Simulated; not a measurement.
# Charge state 0 of V_O in CaO (Fm-3m), part 2 of 2

How does the lattice of CaO (Fm-3m) respond to V_O at charge 0, and which states lie at the filling edge? The model is a cell of 54 host atoms with 1 O taken out.

Plane-wave PAW DFT, r2SCAN; relaxation and single points of a defect supercell.

So far: Set-up; Relaxation, r2SCAN.

## (3) Levels and charges at this geometry

Level of this step: plane-wave PAW DFT, r2SCAN; single point of a neutral defect supercell on the structure relaxed with r2SCAN; PAW set soft_1.

Defect states can disperse in a cell of this size, so the energy is taken again at a 2×2×2 shifted mesh, on the relaxed structure. This run also reports how far each state near the gap is spread.

The sampling is now a 2×2×2 shifted mesh.

Contents of q0.point/input.yaml:

```yaml
crystal:
  checkpoint: "../q0.relax.run"
  host: checkpoint
basis:
  ecutwfc: 500
  xc_grid: 2
hamiltonian:
  xc: r2scan
  pseudopotentials: { kind: paw, paw: { folder: soft_1 } }
kpoints:
  mp_grid: { grid: [2, 2, 2], shift: [0.5, 0.5, 0.5] }
scf:
  occupations: { method: fermi_dirac, width: 0.01 }
  max_iter: 80
output:
  forces: true
  eigenvalues: true
  charged_corrections:
    epsilon: 3.85
    static_epsilon: 16.67
    defect_position: [0.5, 0.5, 0.5]
  eigenstates: { localisation: true }
  populations: true
  band_densities: [{ bands: [v1, v1] }, { bands: [c1, c1] }]
  write_density: true
  write_potential: true
  volumetric_format: npy
checkpoint:
  read: "../q0.relax.run"
  write: "../q0.point.run"
  compress: false
  write_wavefunctions: false
  write_every: 100000
```

The run is started by

```bash
$ dft run input.yaml --threads 8 --pin off --max-ram 15073MiB --backend cpu --events-out ev --progress --plain --runs-dir out
```

Numbers of over 12 decimals in the logs are rounded to 6 here.

The log of the run:

```text
[...]
crystal.checkpoint: the structure is that of <dir>, a `relax` run, at its step 4: its result, under r2scan at a charge of 0 e; 53 atoms read, 0 with a starting moment; crystal.structure_sha256 for this input is
[...]
Crystal: 53 atoms, lattice volume = 744.345 Å³
Basis set: ecut = 500 eV, 18883 PW (Γ), exchange–correlation on 150×150×150 points (8 copies of the dense FFT grid, shifted against one another)
Bands: 266, of which v1, the nominal top of the filled ones, is band 213 counted from 1 (212 counted from 0)
Symmetry: 1 space group operations
[...]
k-points: 4 of 8 (time reversal used)
[...]
Stability of the state it starts from, as read at its close in the unpolarized treatment: not read negative (Ritz values of 1 − χ₀K, real part plus size of imaginary part, from 1.0 to 1.5, by its mixing steps under no symmetry)
[...]
SCF iter   7: F=-64067.228769 eV  HF=-64067.228769 eV  |F-HF|=1.15e-9  |Δ(HF+E_count)|=   1.91e-8  Δρ=8.78e-7  dr2=7.71e-9  dr2_τ=7.23e-10  ethr=2.35e-11  ⟨swp⟩=23.5  Hψ=8738  notcnv=0
SCF 1 converged in 7 iterations: F = -64067.228769 eV  dr2 = 7.71e-9
[...]
SCF converged after 7 iterations
Free energy (F): -64067.228769 eV
[...]
Internal energy: -64067.228769 eV  (E = F + TS)
E sigma→0 (E₀):  -64067.228769 eV
Fermi energy:    11.185374 eV
[...]
--- Forces (eV/Å), atoms counted from 1 ---
  atom   1  Ca     0.00142690    -0.00122228     0.00048012
  atom   2  O      0.00154811    -0.00242818    -0.00100365
  [... 19 atoms left out ...]
  atom  22  O     -0.00896610     0.00613142    -0.01248104
  [... 1 atom left out ...]
  atom  24  O      0.00116768    -0.00241197    -0.00156507
  [... 3 atoms left out ...]
  atom  28  Ca     0.02450296     0.03373787     0.05135441
  [... 3 atoms left out ...]
  atom  32  Ca     0.01786616     0.05030708     0.03367420
  [... 1 atom left out ...]
  atom  34  Ca    -0.04747026    -0.01953988    -0.02561426
  [... 4 atoms left out ...]
  atom  39  O     -0.00815208     0.00596281    -0.00040627
  [... 3 atoms left out ...]
  atom  43  O     -0.00067050    -0.00205832     0.00418162
  atom  44  Ca     0.05228557     0.01474711     0.02545374
  [... 1 atom left out ...]
  atom  46  Ca    -0.01182312    -0.05050946    -0.03546125
  [... 3 atoms left out ...]
  atom  50  Ca    -0.02666880    -0.03892613    -0.05019951
  [... 3 atoms left out ...]
  max |Σ_I F_I| component: 9.98e-2 eV/Å
--- Band table (eV) ---
[...]
[... further k-points left out ...]
--- Löwdin populations: 53 sites ---
  site symbol       q [e]
     0     Ca      8.3369
     1      O      7.3684
  [... 19 atoms left out ...]
    21      O      7.3753
  [... 1 atom left out ...]
    23      O      7.3750
  [... 3 atoms left out ...]
    27     Ca      8.4811
  [... 3 atoms left out ...]
    31     Ca      8.4811
  [... 1 atom left out ...]
    33     Ca      8.4810
  [... 4 atoms left out ...]
    38      O      7.3751
  [... 3 atoms left out ...]
    42      O      7.3750
    43     Ca      8.4811
  [... 1 atom left out ...]
    45     Ca      8.4810
  [... 3 atoms left out ...]
    49     Ca      8.4810
  [... 3 atoms left out ...]
  spilling = 0.019556 (of n_electrons = 426.000000)
--- Band densities, each state counted as filled ---
  window                                       electrons  max residual (eV)  cut levels
  bands: [v1, v1]                               2.000000             2.9e-9           0
  bands: [c1, c1]                               2.000000             1.6e-4           1
```

It took 1.9 min on 8 threads of Arm Neoverse N1, shared host; peak memory 4.6 GiB; 13 min of CPU time.

In the SCF lines HF is the Harris–Foulkes energy and dr2 the Hartree energy of the density residual, in eV; the loop may stop once dr2 is under the threshold and the program's other checks hold. Hψ counts applications of the Hamiltonian.

Under r2SCAN at a 2×2×2 shifted mesh the largest force component on this structure is 0.05 eV/Å.

From eigenstates.tsv, first k-point; energies on the run's zero. The participation number counts the atoms that a state is spread over, of 53; bands count from 0.

| spin | band | energy (eV) | occupation | participation | largest share on | share |
| --- | --- | --- | --- | --- | --- | --- |
| both | 207 | 6.915 | 2.00 | 21.7 | O2 | 0.07 |
| both | 208 | 6.920 | 2.00 | 24.3 | O31 | 0.06 |
| both | 209 | 7.042 | 2.00 | 26.3 | O8 | 0.05 |
| both | 210 | 7.186 | 2.00 | 26.4 | O53 | 0.05 |
| both | 211 | 7.186 | 2.00 | 26.4 | O2 | 0.05 |
| both | 212 | 10.552 | 2.00 | 8.5 | Ca28 | 0.14 |
| both | 213 | 12.001 | 0.00 | 45.4 | Ca42 | 0.03 |
| both | 214 | 12.001 | 0.00 | 45.4 | Ca11 | 0.03 |
| both | 215 | 12.009 | 0.00 | 44.7 | Ca1 | 0.03 |
| both | 216 | 12.469 | 0.00 | 44.0 | Ca1 | 0.03 |
| both | 217 | 12.469 | 0.00 | 44.0 | Ca1 | 0.03 |

Under r2SCAN at the first k-point of a 2×2×2 shifted mesh, the highest filled state is spread over 9 of 53 atoms, and the lowest empty one, 1.45 eV above it, is spread over 45 of 53 atoms.

Löwdin populations of the atoms near the centre, and their excess over far atoms of the same element, which can also hold differences between inequivalent host sites (the log counts sites from 0):

| atom | distance from the centre (Å) | electrons | excess |
| --- | --- | --- | --- |
| Ca44 | 2.44 | 8.481 | 0.144 |
| Ca46 | 2.45 | 8.481 | 0.144 |
| Ca28 | 2.45 | 8.481 | 0.144 |
| Ca50 | 2.45 | 8.481 | 0.144 |
| Ca32 | 2.46 | 8.481 | 0.144 |
| Ca34 | 2.46 | 8.481 | 0.144 |
| O39 | 3.39 | 7.375 | 0.006 |
| O22 | 3.40 | 7.375 | 0.006 |

Smooth density of the highest filled band in the ac plane at fractional y = 0.500, through the centre, with atoms of O within 0.45 Å of it.

Ten steps, logarithmic in the rise over the least value, from '_' (0.00 Å⁻³) to '@' (0.13 Å⁻³), each cell a mean:
```
........________________........__________________________
....::::..________________::::....________________________
__..::----________________::----..________________________
____..::====--__________..--++--..________________________
________::**++::__________--++++..________________________
__________----..__::::::::..::--::________________________
________________::==++++++==--..__________________________
____________..::==++**######**++--..______________________
____________..--++**##%%%%%%%%##**==::____________________
______________--++##%%@@@@@@@@%%%%**++::__________________
........::--..::==##%%@@@@@@@@@@@@%%##++::__----..::......
....::--==**==..--**##%%@@@@@@@@@@@@%%**==..--**====::....
......::--====::..==**%%@@@@@@@@@@@@%%##++::..====--::....
____......__....__::++##%%@@@@@@@@@@%%##**==..__..____....
____________________::==**##%%@@@@@@%%##**==::____________
______________________::==++####%%%%####++==::____________
__________________________::==++******++==::..____________
__________________________....::----==--::____..__________
________________________..==++--__......____--++--________
__________________________::++++::__________--++++..______
________________________..::==--..____________..--==::..__
________________________....::--..______________..--::....
..________________________........________________........
....______________________........____________________....
```
Columns run along a (10.2 Å), rows up along c (10.2 Å). Atoms in or near the plane, at fractional coordinates: O at (0.17, 0.17), O at (0.16, 0.50), O at (0.16, 0.83), O at (0.50, 0.17), O at (0.50, 0.83), O at (0.83, 0.17), O at (0.83, 0.50), O at (0.83, 0.83).

Smooth density of the lowest empty band in the ac plane at fractional y = 0.500, through the centre, with atoms of O within 0.45 Å of it.

Values in units of 1e-3 Å⁻³, 13 rows by 16 columns, each cell a mean:
```
1.8 1.1 1.2 2.4 3.9 2.8 1.5 1.3 1.9 3.3 3.1 1.7 1.3 1.5 2.4 3.0
1.7 0.6 1.3 1.3 2.2 2.6 1.0 0.7 1.0 1.5 2.6 1.4 0.8 1.4 1.1 2.2
2.6 1.5 1.6 1.2 1.0 2.2 1.7 1.2 1.0 0.8 2.1 2.3 1.1 1.5 0.7 1.5
3.5 3.5 1.8 1.1 1.2 2.2 3.0 2.1 1.2 1.2 2.3 3.8 2.7 1.5 1.2 1.8
2.3 2.2 2.0 2.3 2.7 1.9 1.6 1.8 2.1 2.7 2.6 2.3 2.1 2.0 2.9 3.1
2.0 0.7 0.8 1.3 2.5 2.2 0.7 0.3 0.7 2.0 2.6 1.3 0.6 0.9 1.6 3.1
2.3 1.0 1.3 0.9 1.2 2.2 1.3 0.3 0.1 0.7 2.0 1.8 1.0 1.5 0.7 1.7
3.2 2.7 1.2 0.8 1.1 2.3 2.7 1.5 0.6 0.6 1.7 3.0 2.0 1.0 0.8 1.5
2.6 2.7 2.2 2.4 2.9 2.5 2.4 2.2 2.1 2.1 1.9 2.2 2.2 2.1 2.7 2.8
2.1 1.0 1.0 1.7 3.4 2.9 1.2 0.8 1.4 2.6 2.7 1.3 0.9 1.2 2.5 3.8
2.0 0.8 1.6 1.2 1.5 2.3 1.1 0.9 1.4 1.1 2.1 1.5 1.1 2.0 1.0 2.0
2.5 1.7 1.1 0.7 1.1 2.6 2.5 1.1 0.7 0.7 2.2 3.2 1.7 1.1 0.6 1.2
2.6 2.7 2.0 1.8 2.0 2.6 3.3 2.6 1.9 1.8 2.3 3.6 3.1 1.9 1.5 1.8
```
Columns run along a (10.2 Å), rows up along c (10.2 Å). Atoms in or near the plane, at fractional coordinates: O at (0.17, 0.17), O at (0.16, 0.50), O at (0.16, 0.83), O at (0.50, 0.17), O at (0.50, 0.83), O at (0.83, 0.17), O at (0.83, 0.50), O at (0.83, 0.83).

Electrostatic potential energy in the ac plane at fractional y = 0.500, through the centre, with atoms of O within 0.45 Å of it. With pseudopotentials it is smooth inside the atoms' cores, unlike the true potential.

Ten even steps from '_' (-28 eV) to '@' (13 eV), each cell a mean:
```
@@@@@@@@@@@@@@%%%%@@@@@@@@@@@@@@@@%%%%@@@@@@@@@@@@@@%%%%@@
@@@@@@%%%%@@@@@@%%@@@@@@@@%%%%@@@@%%%%@@@@@@@@%%@@@@@@%%%%
@@@@%%--..==%%@@@@@@@@@@##::::++@@@@@@@@@@@@++::--##@@@@@@
@@@@%%--____--@@@@@@@@@@##..____++@@@@@@@@@@++____..##@@@@
@@@@@@##::__..##@@@@@@@@@@++..__::%%@@@@@@@@%%--____++@@@@
@@@@@@@@%%****%%@@@@@@@@@@@@##++**@@@@@@@@@@@@@@**++##@@@@
@@%%%%@@@@@@@@@@@@@@@@@@@@@@@@@@@@@@@@@@%%%%@@@@@@@@@@@@@@
@@@@@@@@@@@@@@@@@@@@@@@@@@@@@@@@@@@@@@@@@@@@@@@@@@@@@@@@@@
@@@@@@@@@@@@@@@@@@@@@@@@@@@@@@@@@@@@@@@@@@@@@@@@@@@@%%%%@@
@@@@@@%%%%@@@@@@@@@@@@@@@@@@@@@@@@@@@@@@@@@@@@%%@@@@@@%%%%
@@@@%%--::++%%@@@@@@@@@@@@@@@@@@@@@@@@@@@@@@++::--##@@@@@@
@@@@%%::____--@@@@@@@@@@@@@@@@@@@@@@@@@@@@@@++____..##@@@@
@@@@@@##..__..##@@@@@@@@@@@@@@@@@@@@@@@@@@@@%%==____++@@@@
@@@@@@@@%%**++%%@@@@@@@@@@@@@@@@@@@@@@@@@@@@@@@@**++##@@@@
@@%%%%@@@@@@@@@@@@@@@@%%@@@@@@@@@@@@@@@@@@@@@@@@@@@@@@@@@@
@@@@@@@@@@@@@@@@@@@@@@@@@@@@@@@@@@@@@@@@@@@@@@@@@@@@@@@@@@
@@@@@@@@@@@@@@%%%%@@@@@@@@@@@@@@@@@@@@@@@@@@@@@@@@@@%%%%@@
@@@@@@%%%%@@@@@@%%@@@@@@@@%%@@@@@@@@@@@@@@@@@@%%@@@@@@%%%%
@@@@%%--::==%%@@@@@@@@@@##::::**@@@@@@@@@@@@++::--##@@@@@@
@@@@%%--____--%%@@@@@@@@##..____**@@@@@@@@@@++____..##@@@@
@@@@@@##::__..##@@@@@@@@@@++..__--@@@@@@@@@@%%--____++@@@@
@@@@@@@@%%**++%%@@@@@@@@@@@@##++**@@@@@@%%@@@@@@**++##@@@@
@@%%%%@@@@@@@@@@@@@@@@%%@@@@@@@@@@@@@@@@%%%%@@@@@@@@@@@@@@
@@@@@@@@@@@@@@@@@@@@@@@@@@@@@@@@@@@@@@@@@@@@@@@@@@@@@@@@@@
```
Columns run along a (10.2 Å; values clipped at the 3rd and 97th percentile), rows up along c (10.2 Å). Atoms in or near the plane, at fractional coordinates: O at (0.17, 0.17), O at (0.16, 0.50), O at (0.16, 0.83), O at (0.50, 0.17), O at (0.50, 0.83), O at (0.83, 0.17), O at (0.83, 0.50), O at (0.83, 0.83).

## (4) A variation

The first relaxation is repeated from another random start, with a change in its input.

Contents of q0.try0/input.yaml:

```yaml
crystal:
  lattice:
    - [0.0, 7.19307716, 7.19307716]
    - [7.19307716, 0.0, 7.19307716]
    - [7.19307716, 7.19307716, 0.0]
  atoms:
    - { symbol: Ca, position: [0.0, 0.0, 0.0] }
    - { symbol: O, position: [0.16666667, 0.16666667, 0.16666667] }
[... 19 atom lines left out ...]
    - { symbol: O, position: [0.5, 0.16666667, 0.5] }
[... 1 atom line left out ...]
    - { symbol: O, position: [0.5, 0.16666667, 0.83333333] }
[... 1 atom line left out ...]
    - { symbol: O, position: [0.5, 0.5, 0.16666667] }
[... 1 atom line left out ...]
    - { symbol: Ca, position: [0.33333333, 0.33333333, 0.66666667] }
[... 2 atom lines left out ...]
    - { symbol: O, position: [0.5, 0.83333333, 0.16666667] }
    - { symbol: Ca, position: [0.33333333, 0.66666667, 0.33333333] }
[... 1 atom line left out ...]
    - { symbol: Ca, position: [0.33333333, 0.66666667, 0.66666667] }
[... 8 atom lines left out ...]
    - { symbol: O, position: [0.83333333, 0.5, 0.16666667] }
    - { symbol: Ca, position: [0.66666667, 0.33333333, 0.33333333] }
    - { symbol: O, position: [0.83333333, 0.5, 0.5] }
    - { symbol: Ca, position: [0.66666667, 0.33333333, 0.66666667] }
[... 3 atom lines left out ...]
    - { symbol: Ca, position: [0.66666667, 0.66666667, 0.33333333] }
[... 2 atom lines left out ...]
    - { symbol: O, position: [0.83333333, 0.83333333, 0.83333333] }
  host:
    repeats: [3, 3, 3]
    atoms:
      - { symbol: Ca, position: [0.0, 0.0, 0.0] }
      - { symbol: O, position: [0.5, 0.5, 0.5] }
basis:
  ecutwfc: 500
  xc_grid: 2
hamiltonian:
  xc: r2scan
  pseudopotentials: { kind: paw, paw: { folder: soft_1 } }
kpoints:
  mp_grid: { grid: [1, 1, 1], shift: [0.25, 0.25, 0.25] }
scf:
  occupations: { method: fixed }
  max_iter: 80
output:
  forces: true
  charged_corrections:
    epsilon: 3.85
    static_epsilon: 16.67
    defect_position: [0.5, 0.5, 0.5]
relax:
  f_tol: 0.2
  max_steps: 40
  random_displacement: { amplitude: 0.05, seed: 4670 }
```

The log of the run:

```text
[...]
Crystal: 53 atoms, lattice volume = 744.345 Å³
Basis set: ecut = 500 eV, 18883 PW (Γ), exchange–correlation on 150×150×150 points (8 copies of the dense FFT grid, shifted against one another)
Bands: 266, of which v1, the nominal top of the filled ones, is band 213 counted from 1 (212 counted from 0)
Symmetry: 1 space group operations
k-points: 1
[...]
SCF iter   1: F=—  HF=-64072.106476 eV  |F-HF|=—  |Δ(HF+E_count)|=         —  Δρ=9.04e-2  dr2=5.78e1  dr2_τ=1.22e0  ethr=3.10e-3  ⟨swp⟩=11.0  Hψ=1136  notcnv=0  defer=48
[...]
SCF iter   8: F=-64066.384862 eV  HF=-64066.384866 eV  |F-HF|=4.50e-6  |Δ(HF+E_count)|=   6.72e-5  Δρ=3.80e-5  dr2=8.24e-6  dr2_τ=9.71e-7  ethr=1.46e-8  ⟨swp⟩=5.0  Hψ=698  notcnv=0
SCF 1 converged in 8 iterations: F = -64066.384862 eV  dr2 = 8.24e-6
[...]
relax step   1: F+E_penalty+E_count = -64066.38486176 eV  Δ(F+E_penalty+E_count) = +0.000e0 eV  max|allowed force component| = 1.053e0 eV/Å  Δτ_max = 0.0000 Å  (8 SCF iters, dr2 threshold 1.00e-4 eV, accepted)
[...]
relax step   2: F+E_penalty+E_count = -64066.65820856 eV  Δ(F+E_penalty+E_count) = -2.733e-1 eV  max|allowed force component| = 1.136e0 eV/Å  Δτ_max = 0.1990 Å  (6 SCF iters, dr2 threshold 6.93e-5 eV, accepted)
[...]
relax step   4: F+E_penalty+E_count = -64067.05562640 eV  Δ(F+E_penalty+E_count) = -2.210e-6 eV  max|allowed force component| = 5.390e-2 eV/Å  Δτ_max = 0.0000 Å  (4 SCF iters, accepted)
NSCF: frozen V_eff on 1 k-points
[...]
atom  16  O     -0.01702003     0.00333885    -0.00169882
  [... 11 atoms left out ...]
  atom  28  Ca     0.01780013     0.01577511    -0.00166160
  atom  29  O     -0.00143647    -0.00366036     0.00252889
  [... 1 atom left out ...]
  atom  31  O      0.00072916    -0.00243466    -0.01756691
  atom  32  Ca     0.00596013    -0.01379583     0.01719040
  [... 1 atom left out ...]
  atom  34  Ca    -0.00801008     0.00143133    -0.00141703
  [... 9 atoms left out ...]
  atom  44  Ca    -0.02972418    -0.02143417     0.01806317
  [... 1 atom left out ...]
  atom  46  Ca     0.00647181     0.04642597     0.00649957
  [... 3 atoms left out ...]
  atom  50  Ca     0.02076194    -0.01085056     0.02413284
  [... 3 atoms left out ...]
  max |Σ_I F_I| component: 5.57e-2 eV/Å
--- Band table (eV) ---
[...]
--- Relaxed structure (4 steps of the walk, 4 accepted, 0 SCFs on fresh bases) ---
  F+E_penalty+E_count = -64067.05562640 eV   max|allowed force component| = 5.390e-2 eV/Å
  atoms:
    - { symbol: Ca, position: [-0.000184, 0.000456, 0.000177] }
    - { symbol: O, position: [0.166437, 0.166945, 0.166633] }
    [... 9 atoms left out ...]
    - { symbol: O, position: [0.165350, 0.500472, 0.834573] }
    [... 3 atoms left out ...]
    - { symbol: O, position: [0.165164, 0.835018, 0.500218] }
    [... 11 atoms left out ...]
    - { symbol: Ca, position: [0.329091, 0.329846, 0.669899] }
    - { symbol: O, position: [0.499663, 0.500732, 0.834292] }
    [... 1 atom left out ...]
    - { symbol: O, position: [0.499999, 0.834743, 0.165669] }
    - { symbol: Ca, position: [0.329180, 0.670246, 0.329804] }
    [... 1 atom left out ...]
    - { symbol: Ca, position: [0.329306, 0.671222, 0.670663] }
    [... 9 atoms left out ...]
    - { symbol: Ca, position: [0.669647, 0.329737, 0.330157] }
    [... 1 atom left out ...]
    - { symbol: Ca, position: [0.669667, 0.330666, 0.670234] }
    [... 3 atoms left out ...]
    - { symbol: Ca, position: [0.670357, 0.670622, 0.329999] }
    [... 3 atoms left out ...]
[key lines of the parts left out:]
SCF converged after 2 iterations
Free energy (F): -64067.055626 eV
Fermi energy:    10.504789 eV
```

Run time: 1.8 min. Hardware: 8 threads; peak memory 1.7 GiB.

What was changed: loose forces. The energy moves by 2.0 meV alone, so this change doesn't matter here.

From the caveats of place-levels on the r2SCAN run of this state at a 2×2×2 shifted mesh, each cut to its opening words:

- charge 0: its alignment with the host at atomic sites is doubtful: the cell is too small to show whether the defect's potential has decayed: take a larger one

## (5) Results

| Property | Result |
| --- | --- |
| charge | 0 |
| total moment | none, the run has no spin polarisation |
| energy gained in the first finished relaxation of this state as set up | 0.56 eV, from the randomly displaced start |
| largest displacement from the ideal sites | 0.06 Å |
| atoms nearest to the centre | Ca 2.44, Ca 2.45, Ca 2.45, Ca 2.45, Ca 2.46, Ca 2.46 Å |
| highest filled state at the first k-point | spread over 9 of 53 atoms |
| lowest empty state at the first k-point | 1.45 eV above it, spread over 45 of 53 atoms |

**Reading.** At charge 0 the cell relaxes by 0.56 eV from its start (a figure that depends in part on that start) in its first finished relaxation; after the last one (r2SCAN) atoms stand up to 0.06 Å from the ideal sites; at the first k-point the highest filled state is spread over 9 of 53 atoms and the lowest empty one lies 1.45 eV above it. place-levels (r2SCAN) holds charge 0 at 0 μB, and puts (+1/0) at 3.26 eV and (0/−1) at 4.23 eV (with band filling) above the valence top, with a gap of 4.20 eV. The energy fell by 0.562 eV from the randomly displaced start; against the sites as typed, Ca44 ends farthest off, by 0.06 Å, once the mean shift is taken out. Limits: r2SCAN makes the gap too small and tends to spread out bound carriers.

[Logs are printed without paths, hosts, clocks, repeated set-up lines and the standing remarks that a program may print on its own settings, such as how far it seeks lower states.]

[Hosts, paths, dates, database ids (printed as entryN), source tags and the programs' standing remarks are cut or masked in the printed files.]

[A defect's name tells the site on which it was built; relaxed atoms can leave that site.]

[For some hosts the program warned that the k-mesh of the response run may be too coarse for force constants and the static dielectric constant; such warnings are not shown here.]
